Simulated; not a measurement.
# Optical spectrum of ZnBr2 (model structure), level by level

Aim: to see which settings the spectrum of ZnBr2 (model structure) depends on, and what each costs. The cell was made here by substitution or stacking, whether or not such a phase is known.

Main program and level: unnamed code; DFT, PBE, plane-wave PAW, default files, scalar-relativistic, independent-particle optical response without local fields.

This is a report of a sequence of runs, with most program output left out.

### 1. The structure

The cell holds 3 atoms: 2 Br and 1 Zn. Its edges and angles: a = 3.718 Å, b = 3.718 Å, c = 29.575 Å, α = 90.0°, β = 90.0°, γ = 60.0°. All Mn replaced by Zn in a single layer of MnBr2. Vacuum lies along c. The height across the vacuum is the one that the program set for its solve, not the one typed.

As a file:

```cif
data_structure
_symmetry_space_group_name_H-M 'P 1'
_symmetry_Int_Tables_number 1
_cell_length_a 3.7181
_cell_length_b 3.7181
_cell_length_c 29.5746
_cell_angle_alpha 90.000
_cell_angle_beta 90.000
_cell_angle_gamma 60.000
_cell_volume 354.07
loop_
_atom_site_label
_atom_site_type_symbol
_atom_site_fract_x
_atom_site_fract_y
_atom_site_fract_z
_atom_site_occupancy
Br1 Br 0.66667 0.66667 0.27256 1
Br2 Br 0.33333 0.33333 0.37018 1
Zn3 Zn 0.00000 0.00000 0.32137 1
```

### 2. Relaxation

The structure was built or cut out here, so it is relaxed before any spectrum is computed.

This step: DFT, PBE, plane-wave PAW, default files, scalar-relativistic, relaxation.

input.yaml reads:

```yaml
crystal:
  lattice:
    - [3.71808924, 0.0, 0.0]
    - [1.85904461, 3.21995973, 0.0]
    - [0.0, 0.0, 19.00877751]
  atoms:
    - { symbol: Br, position: [0.66666667, 0.66666667, 0.42405312] }
    - { symbol: Br, position: [0.33333333, 0.33333333, 0.57594688] }
    - { symbol: Zn, position: [0.0, 0.0, 0.5] }
  periodic: [true, true, false]
kpoints:
  mp_grid: { grid: [8, 8, 1] }
scf:
  occupations: { method: fermi_dirac, width: 0.05 }
hamiltonian:
  xc: pbe
  pseudopotentials: { kind: paw }
output:
  forces: true
  stress: true
relax:
  f_tol: 0.02
  max_steps: 50
  cell: {}
```

Started as:

```
$ dft run input.yaml --threads 4 --pin off --max-ram 8192MiB --backend cpu --events-out ev --progress --plain --runs-dir out
```

Elapsed: 6.7 s, on 4 threads of Intel Xeon Platinum 8488C (Sapphire Rapids), shared host; peak memory 0.69 GiB; 23 s of CPU time.

With the open boundary the program solves in a cell lengthened to 29.6 Å along the normal; volumes below are of that cell.

Step by step:

| step | energy less that of the first step (eV) | largest force component (eV/Å) | volume (Å³) |
| --- | --- | --- | --- |
| 1 | 0.0000 | 0.5006 | 354.07 |
| 2 | -0.0353 | 0.2265 | 358.94 |
| 3 | -0.0497 | 0.0308 | 364.71 |
| 4 | -0.0513 | 0.0101 | 368.57 |
| 5 | -0.0513 | 0.0006 | 369.43 |
| 6* | -0.0521 | 0.0010 | 369.43 |

Relaxation steps marked * repeat the geometry before them on a plane-wave basis chosen anew for their cell, so energy and pressure can jump there.

Forces are held to the 12 operations that the run works with; a distortion that breaks them can't arise in this run.

| cell as run | before | after | change |
| --- | --- | --- | --- |
| a (Å) | 3.718 | 3.798 | +2.1 % |
| b (Å) | 3.718 | 3.798 | +2.1 % |

The atoms that moved most (Å, along periodic axes as changes of fractional coordinates times the final cell, across vacuum about the mean position):

| atom | dx | dy | dz | length |
| --- | --- | --- | --- | --- |
| Br2 | 0.000 | 0.000 | 0.040 | 0.040 |
| Br1 | 0.000 | 0.000 | -0.040 | 0.040 |

Final coordinates:

```xyz
3
Lattice="3.7979 0.0000 0.0000 1.8989 3.2891 0.0000 0.0000 0.0000 29.5746" Properties=species:S:1:pos:R:3
Br    3.7979    2.1927    8.0209
Br    1.8989    1.0964   10.9879
Zn    0.0000    0.0000    9.5044
```

The relaxation ends with a largest force component of 0.0010 eV/Å.

### 3. Spectrum

The spectrum is a sum over vertical transitions between filled and empty bands at the fixed density, so many empty bands are needed.

This step: DFT, PBE, plane-wave PAW, default files, scalar-relativistic, independent-particle optical response without local fields.

input.yaml reads:

```yaml
crystal:
  lattice:
    - [3.7978961322, 5.9e-09, 0.0]
    - [1.898948061, 3.2890745344, 0.0]
    - [0.0, 0.0, 17.97]
  atoms:
    - { symbol: Br, position: [0.6666666667, 0.6666666667, 0.4174439554] }
    - { symbol: Br, position: [0.3333333333, 0.3333333333, 0.5825560446] }
    - { symbol: Zn, position: [0.0, 0.0, 0.5] }
kpoints:
  mp_grid: { grid: [8, 8, 1] }
scf:
  occupations: { method: fixed }
hamiltonian:
  xc: pbe
  pseudopotentials: { kind: paw }
output:
  optics:
    e_range: [0, 12]
    de: 0.05
    sigma: 0.1
    nscf_kmesh: { grid: [15, 15, 1] }
    bands: { spectra_wanted_up_to: 12 }
```

Wall time 12 s (4 threads); peak memory 1.1 GiB; 46 s of CPU time.

Read-outs, printed or worked out from the files:

- static polarisability along x: 1.963 Å
- onset (0.5 % absorbance, or the direct gap if higher): 3.678 eV
- strongest absorbance peak: 6.601 eV
- peak absorbance: 21.02 %
- least direct gap on the mesh: 3.545 eV
- bands summed: 41
- spectra valid up to: 17.40 eV
- program's estimate of the k-sum error in Im epsilon: 0.09 %
- electrons in the f-sum: 14.58

The absorbance of the free sheet, E ∥ x or y has structure finer than the step of the table below, so its rows give means over 0.25 eV, whole bins alone (the curve runs from 0 to 12 eV). Peaks (eV: height): 5.200: 17.2, 6.600: 21.0, 8.200: 15.7, 9.150: 15.6, 10.050: 15.1.

The absorbance of the free sheet, E ∥ x or y by photon energy; means over each step:

photon energy (eV), absorbance of the free sheet, E ∥ x or y (%) and a bar:
```
     3.25        0.0 
     3.50        0.1 
     3.75        1.3 ##
     4.00        3.0 #####
     4.25        3.3 ######
     4.50        3.7 ######
     4.75        4.5 ########
     5.00       10.2 #################
     5.25       14.4 ########################
     5.50        8.1 ##############
     5.75        8.0 ##############
     6.00        7.7 #############
     6.25       11.7 ####################
     6.50       17.8 ##############################
     6.75       17.3 #############################
     7.00       11.4 ###################
     7.25        6.9 ############
     7.50        7.8 #############
     7.75        9.7 ################
     8.00       12.9 ######################
     8.25       14.1 ########################
     8.50        9.9 #################
     8.75       10.3 #################
     9.00       13.5 #######################
     9.25       13.5 #######################
     9.50       11.3 ###################
     9.75       10.7 ##################
    10.00       12.9 ######################
    10.25       11.3 ###################
    10.50       10.7 ##################
    10.75        8.8 ###############
    11.00        7.5 #############
    11.25        7.4 ############
    11.50        6.9 ############
    11.75        7.8 #############
```

### 4. Open boundary along the normal

Images of the sheet along the normal can still act on each other, so their distance or their coupling is changed.

input.yaml: that of step 3 with these lines changed.

```diff
@@ -9,2 +9,3 @@
     - { symbol: Zn, position: [0.0, 0.0, 0.5] }
+  periodic: [true, true, false]
 kpoints:
```

It took 24 s on 4 threads; peak memory 1.2 GiB; 89 s of CPU time.

Read-outs, printed or worked out from the files:

| Item | Value |
| --- | --- |
| strongest absorbance peak | 6.600 eV |
| peak absorbance | 21.04 % |
| bands summed | 48 |
| spectra valid up to | 17.12 eV |
| electrons in the f-sum | 14.52 |

The absorbance of the free sheet has structure finer than the step of the table below, so its rows give means over 0.25 eV, whole bins alone (the curve runs from 0 to 12 eV). Peaks (eV: height): base run 5.200: 17.2, 6.600: 21.0, 8.200: 15.7, 9.150: 15.6, 10.050: 15.1; open boundary along the normal 5.200: 17.2, 6.600: 21.0, 8.200: 15.6, 9.150: 15.3, 10.100: 16.2.

The runs together. Absorbance of the free sheet against photon energy; means over each step:

| photon energy (eV) | base run (%) | open boundary along the normal (%) |
| --- | --- | --- |
| 3.25 | 1.5e-4 | 1.5e-4 |
| 3.50 | 0.0811 | 0.0810 |
| 3.75 | 1.27 | 1.27 |
| 4.00 | 3.03 | 3.03 |
| 4.25 | 3.27 | 3.27 |
| 4.50 | 3.66 | 3.66 |
| 4.75 | 4.53 | 4.53 |
| 5.00 | 10.2 | 10.2 |
| 5.25 | 14.4 | 14.4 |
| 5.50 | 8.10 | 8.10 |
| 5.75 | 8.04 | 8.04 |
| 6.00 | 7.72 | 7.72 |
| 6.25 | 11.7 | 11.6 |
| 6.50 | 17.8 | 17.8 |
| 6.75 | 17.3 | 17.3 |
| 7.00 | 11.4 | 11.4 |
| 7.25 | 6.88 | 6.93 |
| 7.50 | 7.76 | 7.47 |
| 7.75 | 9.66 | 9.48 |
| 8.00 | 12.9 | 13.4 |
| 8.25 | 14.1 | 14.0 |
| 8.50 | 9.91 | 9.86 |
| 8.75 | 10.3 | 10.4 |
| 9.00 | 13.5 | 13.4 |
| 9.25 | 13.5 | 13.6 |
| 9.50 | 11.3 | 11.3 |
| 9.75 | 10.7 | 10.3 |
| 10.00 | 12.9 | 12.7 |
| 10.25 | 11.3 | 11.8 |
| 10.50 | 10.7 | 9.87 |
| 10.75 | 8.75 | 9.21 |
| 11.00 | 7.50 | 8.16 |
| 11.25 | 7.39 | 7.32 |
| 11.50 | 6.93 | 7.18 |
| 11.75 | 7.80 | 7.67 |

The static polarisability stays at 1.96 Å, the least direct gap stays at 3.54 eV, the onset stays at 3.68 eV and the strongest peak stays at 6.60 eV, at 1.9 times the base run's time.

### 5. Functional PBEsol

Another local or semilocal functional on the same cell shows how much of the result is the choice of functional.

This step: DFT, PBEsol, plane-wave PAW, default files, scalar-relativistic, independent-particle optical response without local fields.

input.yaml: that of step 4 with these lines changed.

```diff
@@ -9,3 +9,2 @@
     - { symbol: Zn, position: [0.0, 0.0, 0.5] }
-  periodic: [true, true, false]
 kpoints:
@@ -15,3 +14,3 @@
 hamiltonian:
-  xc: pbe
+  xc: pbesol
   pseudopotentials: { kind: paw }
```

Run time: 12 s. Hardware: 4 threads; peak memory 1 GiB.

Numbers from this step:

* static polarisability along x: 2.015 Å
* onset (0.5 % absorbance, or the direct gap if higher): 3.613 eV
* strongest absorbance peak: 6.485 eV
* peak absorbance: 21.12 %
* least direct gap on the mesh: 3.478 eV
* bands summed: 41
* spectra valid up to: 17.37 eV
* program's estimate of the k-sum error in Im epsilon: 0.1 %
* electrons in the f-sum: 14.60

The absorbance of the free sheet has structure finer than the step of the table below, so its rows give means over 0.25 eV, whole bins alone (the curve runs from 0 to 12 eV). Peaks (eV: height): base run 5.200: 17.2, 6.600: 21.0, 8.200: 15.7, 9.150: 15.6, 10.050: 15.1; functional PBEsol 5.150: 17.3, 6.500: 21.0, 8.150: 15.7, 9.050: 15.4, 9.950: 15.7.

The runs together. Table of absorbance of the free sheet by photon energy; means over each step:

| photon energy (eV) | base run (%) | functional PBEsol (%) |
| --- | --- | --- |
| 3.25 | 1.5e-4 | 0.00161 |
| 3.50 | 0.0811 | 0.191 |
| 3.75 | 1.27 | 1.89 |
| 4.00 | 3.03 | 3.14 |
| 4.25 | 3.27 | 3.31 |
| 4.50 | 3.66 | 3.82 |
| 4.75 | 4.53 | 4.81 |
| 5.00 | 10.2 | 12.2 |
| 5.25 | 14.4 | 13.3 |
| 5.50 | 8.10 | 8.76 |
| 5.75 | 8.04 | 7.94 |
| 6.00 | 7.72 | 8.25 |
| 6.25 | 11.7 | 13.8 |
| 6.50 | 17.8 | 19.6 |
| 6.75 | 17.3 | 15.6 |
| 7.00 | 11.4 | 10.5 |
| 7.25 | 6.88 | 6.49 |
| 7.50 | 7.76 | 7.72 |
| 7.75 | 9.66 | 10.00 |
| 8.00 | 12.9 | 13.7 |
| 8.25 | 14.1 | 12.8 |
| 8.50 | 9.91 | 10.0 |
| 8.75 | 10.3 | 11.3 |
| 9.00 | 13.5 | 14.3 |
| 9.25 | 13.5 | 12.6 |
| 9.50 | 11.3 | 10.7 |
| 9.75 | 10.7 | 10.9 |
| 10.00 | 12.9 | 13.8 |
| 10.25 | 11.3 | 10.6 |
| 10.50 | 10.7 | 10.2 |
| 10.75 | 8.75 | 8.33 |
| 11.00 | 7.50 | 7.34 |
| 11.25 | 7.39 | 6.83 |
| 11.50 | 6.93 | 6.82 |
| 11.75 | 7.80 | 7.74 |

The static polarisability goes from 1.96 to 2.01 Å, the least direct gap goes from 3.54 to 3.48 eV, the onset goes from 3.68 to 3.61 eV and the strongest peak goes from 6.60 to 6.48 eV, at about the same cost.

### 6. Another setting tried

In this try the input is made faulty on purpose, to show what that does.

This step: DFT, PBE, plane-wave PAW, default files, scalar-relativistic, independent-particle optical response without local fields.

input.yaml, the sections that differ from step 5:

```yaml
scf:
  occupations: { method: fixed }
  max_iter: 60
hamiltonian:
  xc: pbe
  pseudopotentials: { kind: paw }
output:
  optics:
    e_range: [0, 12]
    de: 0.05
    sigma: 0.03
    nscf_kmesh: { grid: [5, 5, 1] }
    bands: { spectra_wanted_up_to: 12 }
    kdotp_interpolation: "off"
# crystal, kpoints: as in step 5
```

Elapsed: 3.1 s, on 4 threads; peak memory 0.51 GiB.

The run finished. A setting was moved off its sound value on purpose, so it serves as a test and not as the result.

The fault put into the input: a coarse mesh summed at its points with narrow lines (output.optics.kdotp_interpolation = "off", output.optics.nscf_kmesh.grid = [5, 5, 1] and output.optics.sigma = 0.03).

The base run's input doesn't have this fault.

The static polarisability goes from 1.96 to 2.04 Å and the least direct gap stays at 3.54 eV, in 25 % of the base run's time. The lines are 0.03 eV wide here and 0.1 eV there, which moves peaks by itself.

The absorbance of the free sheet has structure finer than the step of the table below, so its rows give means over 0.5 eV, whole bins alone (the curve runs from 0 to 12 eV). Peaks (eV: height): sound run 5.20: 17.2, 6.60: 21.0, 8.20: 15.7, 9.15: 15.6, 10.05: 15.1; this run 3.80: 27.9, 5.05: 46.0, 6.25: 42.8, 6.55: 46.9, 7.95: 28.4, 9.00: 27.5, 9.20: 39.5.

The runs together. Absorbance of the free sheet against photon energy; means over each step:

| photon energy (eV) | sound run (%) | this run (%) |
| --- | --- | --- |
| 3.0 | 0 | 0 |
| 3.5 | 0.188 | 0.157 |
| 4.0 | 2.80 | 3.30 |
| 4.5 | 3.74 | 1.27 |
| 5.0 | 10.4 | 10.4 |
| 5.5 | 9.17 | 4.24 |
| 6.0 | 8.30 | 5.46 |
| 6.5 | 17.0 | 16.4 |
| 7.0 | 11.4 | 5.19 |
| 7.5 | 7.83 | 4.85 |
| 8.0 | 12.8 | 13.5 |
| 8.5 | 10.6 | 7.48 |
| 9.0 | 13.2 | 15.3 |
| 9.5 | 11.4 | 10.6 |
| 10.0 | 12.1 | 9.53 |
| 10.5 | 10.3 | 11.3 |
| 11.0 | 7.66 | 4.02 |
| 11.5 | 7.26 | 7.52 |

### 7. Sum at the mesh points, 14×14×1

Without k·p interpolation the sum runs over the mesh points alone, as most programs do it; it is cheaper and noisier.

input.yaml, the sections that differ from step 6:

```yaml
scf:
  occupations: { method: fixed }
output:
  optics:
    e_range: [0, 12]
    de: 0.05
    sigma: 0.1
    nscf_kmesh: { grid: [14, 14, 1] }
    kdotp_interpolation: "off"
    bands: { spectra_wanted_up_to: 12 }
# crystal, kpoints, hamiltonian: as in step 6
```

It took 5.7 s on 4 threads; peak memory 0.61 GiB.

Read-outs, printed or worked out from the files:

| Quantity | Value |
| --- | --- |
| static polarisability along x | 1.963 Å |
| least direct gap on the mesh | 3.545 eV |
| spectra valid up to | 17.58 eV |
| electrons in the f-sum | 14.58 |

The sum runs over mesh points 0.14 Å⁻¹ apart with no interpolation, so peaks are partly noise of the mesh and static values carry its error.

The absorbance of the free sheet has structure finer than the step of the table below, so its rows give means over 0.25 eV, whole bins alone (the curve runs from 0 to 12 eV). Peaks (eV: height): base run 5.200: 17.2, 6.600: 21.0, 8.200: 15.7, 9.150: 15.6, 10.050: 15.1; sum at the mesh points, 14×14×1 5.200: 19.2, 6.550: 21.0, 6.800: 20.0, 7.550: 12.5, 8.200: 17.0, 9.100: 16.4, 10.050: 15.7.

The runs together. Table of absorbance of the free sheet by photon energy; means over each step:

| photon energy (eV) | base run (%) | sum at the mesh points, 14×14×1 (%) |
| --- | --- | --- |
| 3.25 | 1.5e-4 | 0 |
| 3.50 | 0.0811 | 0.0629 |
| 3.75 | 1.27 | 1.41 |
| 4.00 | 3.03 | 2.59 |
| 4.25 | 3.27 | 4.21 |
| 4.50 | 3.66 | 2.03 |
| 4.75 | 4.53 | 6.11 |
| 5.00 | 10.2 | 8.79 |
| 5.25 | 14.4 | 15.4 |
| 5.50 | 8.10 | 7.28 |
| 5.75 | 8.04 | 8.54 |
| 6.00 | 7.72 | 7.44 |
| 6.25 | 11.7 | 11.7 |
| 6.50 | 17.8 | 17.4 |
| 6.75 | 17.3 | 18.7 |
| 7.00 | 11.4 | 9.84 |
| 7.25 | 6.88 | 5.38 |
| 7.50 | 7.76 | 10.2 |
| 7.75 | 9.66 | 8.88 |
| 8.00 | 12.9 | 12.1 |
| 8.25 | 14.1 | 14.8 |
| 8.50 | 9.91 | 9.80 |
| 8.75 | 10.3 | 9.79 |
| 9.00 | 13.5 | 14.5 |
| 9.25 | 13.5 | 12.5 |
| 9.50 | 11.3 | 11.7 |
| 9.75 | 10.7 | 10.8 |
| 10.00 | 12.9 | 12.6 |
| 10.25 | 11.3 | 11.4 |
| 10.50 | 10.7 | 11.0 |
| 10.75 | 8.75 | 7.85 |
| 11.00 | 7.50 | 8.40 |
| 11.25 | 7.39 | 6.78 |
| 11.50 | 6.93 | 7.34 |
| 11.75 | 7.80 | 7.61 |

The static polarisability stays at 1.96 Å and the least direct gap stays at 3.54 eV, in 46 % of the base run's time.

### 8. Biaxial strain, x +2.0 %, y +2.0 %

Deforming the cell changes overlaps and with them gaps and oscillator strengths.

input.yaml, the sections that differ from step 7:

```yaml
crystal:
  lattice:
    - [3.8738540549, 6.0e-09, 0.0]
    - [1.9369270222, 3.3548560251, 0.0]
    - [0.0, 0.0, 17.97]
  atoms:
    - { symbol: Br, position: [0.6666666667, 0.6666666667, 0.4174439554] }
    - { symbol: Br, position: [0.3333333333, 0.3333333333, 0.5825560446] }
    - { symbol: Zn, position: [0.0, 0.0, 0.5] }
output:
  optics:
    e_range: [0, 12]
    de: 0.05
    sigma: 0.1
    nscf_kmesh: { grid: [15, 15, 1] }
    bands: { spectra_wanted_up_to: 12 }
# kpoints, scf, hamiltonian: as in step 7
```

The job ended after 13 s (4 threads; peak memory 1.1 GiB; 47 s of CPU time).

Read-outs, printed or worked out from the files:

| Property | Result |
| --- | --- |
| static polarisability along x | 1.955 Å |
| onset (0.5 % absorbance, or the direct gap if higher) | 3.486 eV |
| strongest absorbance peak | 6.553 eV |
| peak absorbance | 20.90 % |
| least direct gap on the mesh | 3.390 eV |
| bands summed | 42 |
| spectra valid up to | 17.42 eV |
| program's estimate of the k-sum error in Im epsilon | 0.08 % |

The atoms keep their fractional positions in the strained cell; they aren't relaxed.

The absorbance of the free sheet has structure finer than the step of the table below, so its rows give means over 0.5 eV, whole bins alone (the curve runs from 0 to 12 eV). Peaks (eV: height): base run 5.20: 17.2, 6.60: 21.0, 8.20: 15.7, 9.15: 15.6, 10.05: 15.1; biaxial strain, x +2.0 %, y +2.0 % 5.00: 17.3, 6.55: 20.9, 8.15: 14.5, 8.95: 14.6, 10.00: 15.4.

The runs together. Table of absorbance of the free sheet by photon energy; means over each step:

| photon energy (eV) | base run (%) | biaxial strain, x +2.0 %, y +2.0 % (%) |
| --- | --- | --- |
| 3.0 | 0 | 2.3e-4 |
| 3.5 | 0.188 | 1.05 |
| 4.0 | 2.80 | 3.30 |
| 4.5 | 3.74 | 3.97 |
| 5.0 | 10.4 | 12.1 |
| 5.5 | 9.17 | 7.36 |
| 6.0 | 8.30 | 8.55 |
| 6.5 | 17.0 | 17.3 |
| 7.0 | 11.4 | 8.31 |
| 7.5 | 7.83 | 7.60 |
| 8.0 | 12.8 | 12.3 |
| 8.5 | 10.6 | 10.3 |
| 9.0 | 13.2 | 12.4 |
| 9.5 | 11.4 | 9.75 |
| 10.0 | 12.1 | 12.0 |
| 10.5 | 10.3 | 9.66 |
| 11.0 | 7.66 | 6.97 |
| 11.5 | 7.26 | 7.53 |

The static polarisability goes from 1.96 to 1.95 Å, the least direct gap goes from 3.54 to 3.39 eV, the onset goes from 3.68 to 3.49 eV and the strongest peak goes from 6.60 to 6.55 eV, at about the same cost.

### 9. Cost and result

Missteps, static runs and runs along another axis are left out of this table.

Times are for 4 threads of Intel Xeon Platinum 8488C (Sapphire Rapids), shared host. The series side by side:

| no. | run | static polarisability along x (Å) | least direct gap on the mesh (eV) | time | memory (GiB) |
| --- | --- | --- | --- | --- | --- |
| 1 | spectrum | 1.963 | 3.545 | 12 s | 1.1 |
| 2 | open boundary along the normal | 1.963 | 3.545 | 24 s | 1.2 |
| 3 | functional PBEsol | 2.015 | 3.478 | 12 s | 1.0 |
| 4 | sum at the mesh points, 14×14×1 (k not converged) | 1.963 | 3.545 | 5.7 s | 0.61 |
| 5 | biaxial strain, x +2.0 %, y +2.0 % | 1.955 | 3.390 | 13 s | 1.1 |

### 10. Summary of results

* static polarisability along x: 1.96 Å
* onset (0.5 % absorbance, or the direct gap if higher): 3.68 eV
* strongest absorbance peak: 6.60 eV
* peak absorbance: 21.0 %

What this shows: The static polarisability, missteps apart, moves most in “functional PBEsol” (+3 %). It changes by under 1 % in “biaxial strain, x +2.0 %, y +2.0 %”, “sum at the mesh points, 14×14×1” and “open boundary along the normal”. In the base run the highest peak of the absorbance is 21.0 % of normally incident light, at 6.60 eV (E ∥ x, up to 12 eV). Across the runs of step 9 the static polarisability along x runs from 1.95 Å (biaxial strain, x +2.0 %, y +2.0 %) to 2.01 Å (functional PBEsol), while the wall time spans a factor of 4.2. Excitons and phonon-assisted transitions are missing, and so are local fields; PBE gaps are as a rule too small, which pulls the onset down and the polarisability up. In the base run ε includes the program's bounded estimate of what the bands above those summed add. In the base run the cell is 18.0 Å high, and the in-plane polarisability is (ε − 1) times that height over 4π; a run in another cell uses its own height.

[Logs are printed without paths, hosts, clocks, repeated set-up lines and the standing remarks that a program may print on its own settings, such as how far it seeks lower states.]

[Hosts, paths, dates, database ids (printed as entryN), source tags and the programs' standing remarks are cut or masked in the printed files.]
